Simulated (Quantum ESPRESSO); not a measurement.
# Magnetic state of CeSb from several starts, part 2 of 2

Aim: find out which collinear order of CeSb costs least.

Quantum ESPRESSO 7.5; PBE with U = 4.8 eV on Ce f (atomic projectors); plane waves with SSSP 1.3 efficiency PBE potentials, no spin-orbit coupling.

So far, absolute magnetization (μB): step 2 (start 1: ferro +) 0.837.

The database entry behind the starting cell differs from later determinations by our own check (about 0.3 % short), so it need not match the best structure at ambient conditions.

### Step 3. Run 2 (antiferro q=(0,1/2,1/2) +−)

This order needs a doubled cell of 4 atoms. The wavevector q is in fractions of the reciprocal vectors of the crystal's primitive cell, as the cells of these inputs are built from it; moments change sign between cells as cos(2π q·R).

pw.in reads:

```
&CONTROL
  calculation = 'scf'
  prefix = 'pwscf'
  outdir = './tmp'
  pseudo_dir = './pseudo'
  disk_io = 'nowf'
/
&SYSTEM
  ibrav = 0
  celldm(1) = 8
  nat = 4
  ntyp = 3
  ecutwfc = 62
  ecutrho = 500
  nbnd = 52
  occupations = 'smearing'
  smearing = 'fd'
  degauss = 0.00367493
  nspin = 2
  starting_magnetization(1) = 0.0833
  starting_magnetization(2) = -0.0833
  starting_magnetization(3) = 0
/
&ELECTRONS
  conv_thr = 8d-09
  electron_maxstep = 150
  mixing_beta = 0.3
/
ATOMIC_SPECIES
Ce1   140.1160 Ce.paw.z_12.atompaw.wentzcovitch.v1.2.upf
Ce2   140.1160 Ce.paw.z_12.atompaw.wentzcovitch.v1.2.upf
Sb    121.7600 sb_pbe_v1.4.uspp.F.UPF
CELL_PARAMETERS alat
   0.0000000000000    0.7557723419675    0.7557723419675
   1.5115446839350    0.0000000000000    1.5115446839350
   1.5115446839350    0.7557723419675    0.7557723419675
ATOMIC_POSITIONS crystal
Ce1     0.0000000000    0.0000000000    0.0000000000
Ce2     0.0000000000    0.5000000000    0.0000000000
Sb      0.5000000000    0.0000000000    0.5000000000
Sb      0.5000000000    0.5000000000    0.5000000000
K_POINTS automatic
8 4 8 0 0 0
HUBBARD {atomic}
U Ce1-4f 4.8000
U Ce2-4f 4.8000
```

On the command line:

```console
$ OMP_NUM_THREADS=1 mpirun -n 4 pw.x -nk 4 -in pw.in > pw.out
```

The log of the run:

```text
[banner, memory and clock lines left out]
Program PWSCF v.7.5 starts

     file Ce.paw.z_12.atompaw.wentzcovitch.v1.2.upf: wavefunction(s)  6S 0P 5D 0D 4F 0F renormalized
     file Ce.paw.z_12.atompaw.wentzcovitch.v1.2.upf: wavefunction(s)  6S 0P 5D 0D 4F 0F renormalized
     Message from routine setup:
     using ibrav=0 with symmetry is DISCOURAGED, use correct ibrav instead

     bravais-lattice index     =            0
     lattice parameter (alat)  =       8.0000  a.u.
     unit-cell volume          =     884.1031 (a.u.)^3
     number of atoms/cell      =            4
     number of atomic types    =            3
     number of electrons       =        54.00
     number of Kohn-Sham states=           52
     kinetic-energy cutoff     =      62.0000  Ry
     charge density cutoff     =     500.0000  Ry
     scf convergence threshold =      8.0E-09
     mixing beta               =       0.3000
     number of iterations used =            8  plain     mixing
     Exchange-correlation=  SLA  PW   PBX  PBC
                           (   1   4   3   4   0   0   0)
     Hubbard projectors: atomic
     Hubbard parameters of DFT+U (Dudarev formulation) in eV:
     U(Ce1-4f) =  4.8000
     U(Ce2-4f) =  4.8000

     Internal variables: lda_plus_u =T, lda_plus_u_kind = 0

     Internal variables: orbital_resolved =F, hub_pot_fix =F, apply_U = F

     celldm(1)=   8.000000  celldm(2)=   0.000000  celldm(3)=   0.000000
     celldm(4)=   0.000000  celldm(5)=   0.000000  celldm(6)=   0.000000

     crystal axes: (cart. coord. in units of alat)
               a(1) = (   0.000000   0.755772   0.755772 )
               a(2) = (   1.511545   0.000000   1.511545 )
               a(3) = (   1.511545   0.755772   0.755772 )

     reciprocal axes: (cart. coord. in units 2 pi/alat)
               b(1) = ( -0.661575  0.661575  0.661575 )
               b(2) = ( -0.000000 -0.661575  0.661575 )
               b(3) = (  0.661575  0.661575 -0.661575 )

     PseudoPot. # 1 for Ce read from file:
     Ce.paw.z_12.atompaw.wentzcovitch.v1.2.upf
     Pseudo is Projector augmented-wave + core cor, Zval = 12.0

     PseudoPot. # 2 for Ce read from file:
     Ce.paw.z_12.atompaw.wentzcovitch.v1.2.upf
     Pseudo is Projector augmented-wave + core cor, Zval = 12.0

     PseudoPot. # 3 for Sb read from file:
     sb_pbe_v1.4.uspp.F.UPF
     Pseudo is Ultrasoft + core correction, Zval = 15.0

     atomic species   valence    mass     pseudopotential
     Ce1              12.00   140.11600     Ce( 1.00)
     Ce2              12.00   140.11600     Ce( 1.00)
     Sb               15.00   121.76000     Sb( 1.00)

     Starting magnetic structure
     atomic species   magnetization
     Ce1             0.083
     Ce2            -0.083
     Sb              0.000

     16 Sym. Ops., with inversion, found

   Cartesian axes

     site n.     atom                  positions (alat units)
         1        Ce1    tau(   1) = (   0.0000000   0.0000000   0.0000000  )
         2        Ce2    tau(   2) = (   0.7557723   0.0000000   0.7557723  )
         3        Sb     tau(   3) = (   0.7557723   0.7557723   0.7557723  )
         4        Sb     tau(   4) = (   1.5115447   0.7557723   1.5115447  )

     number of k points=    39  Fermi-Dirac smearing, width (Ry)=  0.0037
                       cart. coord. in units 2pi/alat
        k(    1) = (   0.0000000   0.0000000   0.0000000), wk =   0.0039062
        k(    2) = (   0.0826969   0.0826969  -0.0826969), wk =   0.0312500
        k(    3) = (   0.1653937   0.1653937  -0.1653937), wk =   0.0312500
        k(    4) = (   0.2480906   0.2480906  -0.2480906), wk =   0.0312500
        k(    5) = (  -0.3307874  -0.3307874   0.3307874), wk =   0.0078125
        [... 34 further k-points ...]

     Dense  grid:   167011 G-vectors     FFT dimensions: (  64, 125, 108)

     Smooth grid:    58309 G-vectors     FFT dimensions: (  45,  90,  75)

     Generating pointlists ...
     new r_m :   0.3118 (alat units)  2.4940 (a.u.) for type    1
     new r_m :   0.3118 (alat units)  2.4940 (a.u.) for type    2
     new r_m :   0.3118 (alat units)  2.4940 (a.u.) for type    3

     Initial potential from superposition of free atoms

     starting charge      51.9860, renormalised to      54.0000

     STARTING HUBBARD OCCUPATIONS:

     =================== HUBBARD OCCUPATIONS ===================
     ------------------------ ATOM    1 ------------------------
     Tr[ns(  1)] (up, down, total) =   1.00000  0.00000  1.00000
     Atomic magnetic moment for atom   1 =   1.00000
     [... lines left out ...]
     ------------------------ ATOM    2 ------------------------
     Tr[ns(  2)] (up, down, total) =   0.00000  1.00000  1.00000
     Atomic magnetic moment for atom   2 =  -1.00000
     [... lines left out ...]
     Number of occupied Hubbard levels =    2.0000

     Atomic wfc used for Hubbard projectors are NOT orthogonalized

     Starting wfcs are   82 randomized atomic wfcs
     Checking if some PAW data can be deallocated...

     Self-consistent Calculation

     iteration #  1     ecut=    62.00 Ry     beta= 0.30
     Davidson diagonalization with overlap
     ethr =  1.00E-02,  avg # of iterations =  5.4

     =================== HUBBARD OCCUPATIONS ===================
     ------------------------ ATOM    1 ------------------------
     Tr[ns(  1)] (up, down, total) =   0.73209  0.78958  1.52167
     Atomic magnetic moment for atom   1 =  -0.05748
     [... lines left out ...]
     ------------------------ ATOM    2 ------------------------
     Tr[ns(  2)] (up, down, total) =   0.06716  0.06093  0.12809
     Atomic magnetic moment for atom   2 =   0.00622
     [... lines left out ...]
     Number of occupied Hubbard levels =    1.6498

     total energy              =   -1331.48372494 Ry
     estimated scf accuracy    <       1.64448411 Ry

     total magnetization       =     0.15 Bohr mag/cell
     absolute magnetization    =     0.80 Bohr mag/cell

     iteration #  2     ecut=    62.00 Ry     beta= 0.30
     Davidson diagonalization with overlap
     ethr =  3.05E-03,  avg # of iterations =  2.9

     total energy              =   -1331.74056190 Ry
     estimated scf accuracy    <       6.43972666 Ry

     total magnetization       =     2.70 Bohr mag/cell
     absolute magnetization    =     3.12 Bohr mag/cell

     [... further iterations left out ...]

     iteration # 25     ecut=    62.00 Ry     beta= 0.30
     Davidson diagonalization with overlap
     ethr =  1.64E-10,  avg # of iterations =  2.7

     negative rho (up, down):  0.000E+00 7.441E-03

     total energy              =   -1334.08807699 Ry
     estimated scf accuracy    <       0.00000001 Ry

     total magnetization       =     1.82 Bohr mag/cell
     absolute magnetization    =     1.97 Bohr mag/cell

     iteration # 26     ecut=    62.00 Ry     beta= 0.30
     Davidson diagonalization with overlap
     ethr =  1.98E-11,  avg # of iterations =  3.0

     negative rho (up, down):  0.000E+00 7.441E-03

     Magnetic moment per site  (integrated on atomic sphere of radius R)
     atom   1 (R=0.312)  charge=  9.4726  magn=  0.9839
     atom   2 (R=0.312)  charge=  9.4242  magn=  0.8115
     atom   3 (R=0.312)  charge= 13.5923  magn= -0.0290
     atom   4 (R=0.312)  charge= 13.5977  magn= -0.0302

     End of self-consistent calculation

     =================== HUBBARD OCCUPATIONS ===================
     ------------------------ ATOM    1 ------------------------
     Tr[ns(  1)] (up, down, total) =   1.03555  0.05188  1.08743
     Atomic magnetic moment for atom   1 =   0.98367
     [... lines left out ...]
     ------------------------ ATOM    2 ------------------------
     Tr[ns(  2)] (up, down, total) =   0.90387  0.07197  0.97584
     Atomic magnetic moment for atom   2 =   0.83190
     [... lines left out ...]
     Number of occupied Hubbard levels =    2.0633

     [... lines left out ...]
     the Fermi energy is    10.7525 ev

!    total energy              =   -1334.08807700 Ry
     estimated scf accuracy    <          9.3E-10 Ry
     smearing contrib. (-TS)   =      -0.00537504 Ry
     internal energy E=F+TS    =   -1334.08270196 Ry

     The total energy is F=E-TS. E is the sum of the following terms:
     one-electron contribution =    -191.58433921 Ry
     hartree contribution      =     127.37308190 Ry
     xc contribution           =    -115.66894368 Ry
     ewald contribution        =    -344.70002211 Ry
     Hubbard energy            =       0.14713581 Ry
     one-center paw contrib.   =    -809.64961467 Ry

     total magnetization       =     1.82 Bohr mag/cell
     absolute magnetization    =     1.97 Bohr mag/cell

     convergence has been achieved in  26 iterations
```

Elapsed: 13 min, on 4 MPI ranks of Intel Xeon Platinum 8223CL at 3.00GHz (Skylake/Cascade Lake), shared host; peak memory 2.9 GiB; 52 min of CPU time.

Spin moment in the atom's sphere by atom:

| atom | spin moment in the atom's sphere (μB) |
| --- | --- |
| Ce1 | 0.984 |
| Ce2 | 0.811 |
| Sb3 | -0.029 |
| Sb4 | -0.030 |

This step gave:

```
smearing term TS       : 0.07313 eV
magnetization          : 1.817 μB
absolute magnetization : 1.966 μB
final state            : ferromagnetic
```

The typed signs were not kept.

### Step 4. Run 3 (antiferro q=(0,0,1/2) +−)

The cell is doubled to 4 atoms to hold this order.

Edit pw.in of step 3 so:

```diff
@@ -34,11 +34,11 @@
    0.0000000000000    0.7557723419675    0.7557723419675
-   1.5115446839350    0.0000000000000    1.5115446839350
-   1.5115446839350    0.7557723419675    0.7557723419675
+   0.7557723419675    0.0000000000000    0.7557723419675
+   1.5115446839350    1.5115446839350    0.0000000000000
 ATOMIC_POSITIONS crystal
 Ce1     0.0000000000    0.0000000000    0.0000000000
-Ce2     0.0000000000    0.5000000000    0.0000000000
-Sb      0.5000000000    0.0000000000    0.5000000000
-Sb      0.5000000000    0.5000000000    0.5000000000
+Ce2     0.0000000000    0.0000000000    0.5000000000
+Sb      0.5000000000    0.5000000000    0.2500000000
+Sb      0.5000000000    0.5000000000    0.7500000000
 K_POINTS automatic
-8 4 8 0 0 0
+8 8 4 0 0 0
 HUBBARD {atomic}
```

The log of the run:

```text
     [... lines left out ...]
Program PWSCF v.7.5 starts
     [... lines left out ...]
     number of atoms/cell      =            4
     [... lines left out ...]
     number of electrons       =        54.00
     number of Kohn-Sham states=           52
     kinetic-energy cutoff     =      62.0000  Ry
     charge density cutoff     =     500.0000  Ry
     scf convergence threshold =      8.0E-09
     [... lines left out ...]
     12 Sym. Ops., with inversion, found
     [... lines left out ...]
     number of k points=    35  Fermi-Dirac smearing, width (Ry)=  0.0037
     [... lines left out ...]
     iteration # 37     ecut=    62.00 Ry     beta= 0.30
     [... lines left out ...]
     Magnetic moment per site  (integrated on atomic sphere of radius R)
     atom   1 (R=0.312)  charge=  9.4772  magn=  1.0114
     atom   2 (R=0.312)  charge=  9.4759  magn= -0.9991
     atom   3 (R=0.312)  charge= 13.6013  magn= -0.0198
     atom   4 (R=0.312)  charge= 13.6013  magn= -0.0198
     [... lines left out ...]
     Tr[ns(  1)] (up, down, total) =   1.08550  0.04879  1.13429
     [... lines left out ...]
     Tr[ns(  2)] (up, down, total) =   0.04768  1.04795  1.09562
     [... lines left out ...]
     the Fermi energy is    10.5396 ev
!    total energy              =   -1334.12011942 Ry
     estimated scf accuracy    <          1.1E-09 Ry
     smearing contrib. (-TS)   =      -0.00414051 Ry
     [... lines left out ...]
     total magnetization       =    -0.04 Bohr mag/cell
     absolute magnetization    =     2.20 Bohr mag/cell
     convergence has been achieved in  37 iterations
```

Elapsed: 11 min, on 4 MPI ranks; peak memory 2.7 GiB; 44 min of CPU time.

Spin moment in the atom's sphere by atom:

| atom | spin moment in the atom's sphere (μB) |
| --- | --- |
| Ce1 | 1.01 |
| Ce2 | -1.00 |
| Sb3 | -0.02 |
| Sb4 | -0.02 |

This step gave:

```
smearing term TS       : 0.05633 eV
magnetization          : -0.037 μB
absolute magnetization : 2.196 μB
final state            : antiferromagnetic
```

### Step 5. Run 4 (no spin polarisation)

pw.in reads:

```
&CONTROL
  calculation = 'scf'
  prefix = 'pwscf'
  outdir = './tmp'
  pseudo_dir = './pseudo'
  disk_io = 'nowf'
/
&SYSTEM
  ibrav = 0
  celldm(1) = 8
  nat = 2
  ntyp = 2
  ecutwfc = 62
  ecutrho = 500
  nbnd = 36
  occupations = 'smearing'
  smearing = 'fd'
  degauss = 0.00367493
/
&ELECTRONS
  conv_thr = 4d-09
  electron_maxstep = 150
  mixing_beta = 0.3
/
ATOMIC_SPECIES
Ce    140.1160 Ce.paw.z_12.atompaw.wentzcovitch.v1.2.upf
Sb    121.7600 sb_pbe_v1.4.uspp.F.UPF
CELL_PARAMETERS alat
   0.0000000000000    0.7557723419675    0.7557723419675
   0.7557723419675    0.0000000000000    0.7557723419675
   0.7557723419675    0.7557723419675    0.0000000000000
ATOMIC_POSITIONS crystal
Ce      0.0000000000    0.0000000000    0.0000000000
Sb      0.5000000000    0.5000000000    0.5000000000
K_POINTS automatic
8 8 8 0 0 0
HUBBARD {atomic}
U Ce-4f 4.8000
```

The log of the run:

```text
     [... lines left out ...]
Program PWSCF v.7.5 starts
     [... lines left out ...]
     number of atoms/cell      =            2
     [... lines left out ...]
     number of electrons       =        27.00
     number of Kohn-Sham states=           36
     kinetic-energy cutoff     =      62.0000  Ry
     charge density cutoff     =     500.0000  Ry
     scf convergence threshold =      4.0E-09
     [... lines left out ...]
     48 Sym. Ops., with inversion, found
     [... lines left out ...]
     number of k points=    29  Fermi-Dirac smearing, width (Ry)=  0.0037
     [... lines left out ...]
     iteration # 21     ecut=    62.00 Ry     beta= 0.30
     [... lines left out ...]
     Tr[ns(  1)] =   0.92537
     [... lines left out ...]
     the Fermi energy is    10.9789 ev
!    total energy              =    -666.97746179 Ry
     estimated scf accuracy    <          1.6E-09 Ry
     smearing contrib. (-TS)   =      -0.00589639 Ry
     [... lines left out ...]
     convergence has been achieved in  21 iterations
```

The job ended after 63 s (4 MPI ranks; peak memory 1.2 GiB; 4.2 min of CPU time).

Numbers from this step:

```yaml
smearing_term_ts: 0.08022 eV
final_state: non-magnetic (no spin polarisation)
```

### Step 6. Energies of the orders

An order is kept where moments of 0.15 μB or more survive with the typed signs; meshes match where a doubled cell samples the same k points as the first cell.

Orders:

| start | final state | typed order kept | energy over the lowest (meV a seeded atom) | largest site moment (μB) | net moment (μB a cell of the first run) | mesh matched | CPU time (s) |
| --- | --- | --- | --- | --- | --- | --- | --- |
| ferro + | ferromagnetic | yes | 1096 | 0.7428 | 0.7749 | yes | 516.3 |
| antiferro q=(0,1/2,1/2) +- | ferromagnetic | no | 218 | 0.9839 | 0.9084 | yes | 3134 |
| antiferro q=(0,0,1/2) +- | antiferromagnetic | yes | 0 | 1.011 | 0.01853 | yes | 2627 |
| no spin polarisation | non-magnetic | - | 1124 | 0 | 0 | yes | 249.4 |

### Step 7. Fillings of the first corrected shells

| start | type | spin | occupation numbers |
| --- | --- | --- | --- |
| ferro + | Ce | up | 0.119 0.119 0.119 0.122 0.122 0.122 0.126 |
| ferro + | Ce | down | 0.002 0.008 0.008 0.008 0.020 0.020 0.020 |
| antiferro q=(0,1/2,1/2) +- | Ce1 | up | 0.001 0.005 0.005 0.006 0.013 0.013 0.992 |
| antiferro q=(0,1/2,1/2) +- | Ce1 | down | 0.001 0.005 0.005 0.005 0.011 0.013 0.013 |
| antiferro q=(0,1/2,1/2) +- | Ce2 | up | 0.002 0.008 0.021 0.021 0.273 0.273 0.307 |
| antiferro q=(0,1/2,1/2) +- | Ce2 | down | 0.001 0.006 0.006 0.007 0.015 0.018 0.018 |
| antiferro q=(0,0,1/2) +- | Ce1 | up | 0.001 0.005 0.007 0.007 0.013 0.526 0.526 |
| antiferro q=(0,0,1/2) +- | Ce1 | down | 0.001 0.005 0.005 0.005 0.011 0.011 0.012 |
| antiferro q=(0,0,1/2) +- | Ce2 | up | 0.001 0.004 0.004 0.005 0.011 0.011 0.011 |
| antiferro q=(0,0,1/2) +- | Ce2 | down | 0.005 0.005 0.006 0.009 0.014 0.014 0.995 |

### Step 8. What came out

| Item | Value |
| --- | --- |
| moments, largest by run | 0.743, 0.984, 1.01, 0 μB |
| spread of the energies of the runs with moments | 1096 meV a seeded atom |

**Reading.** Under a U these runs seem to end in unlike orbital states: the fillings of their corrected shells differ, or their energies lie too far apart for exchange alone. The differences are then no exchange energies, and the ranking says little of the magnetic order. Seeding all runs from one set of occupation matrices is the usual remedy. Open 4f shells have many stationary orbital fillings, so the state need not be the lowest, and spin-only moments miss the orbital part. Degenerate orbitals of a corrected shell are partly filled. Whether a state of lower symmetry lies under this one was not tested; under a U it often does.

[Logs and program files are shortened in this print: banners, set-up blocks, solver, clock and traceback lines can be left out without a mark of their own.]

[Logs are printed without paths, hosts, clocks, repeated set-up lines and the standing remarks that a program may print on its own settings, such as how far it seeks lower states.]

[Hosts, paths, dates, database ids (printed as entryN), source tags and the programs' standing remarks are cut or masked in the printed files.]

[Where a cell is said to come from a database of computed structures, the database is the Materials Project.]
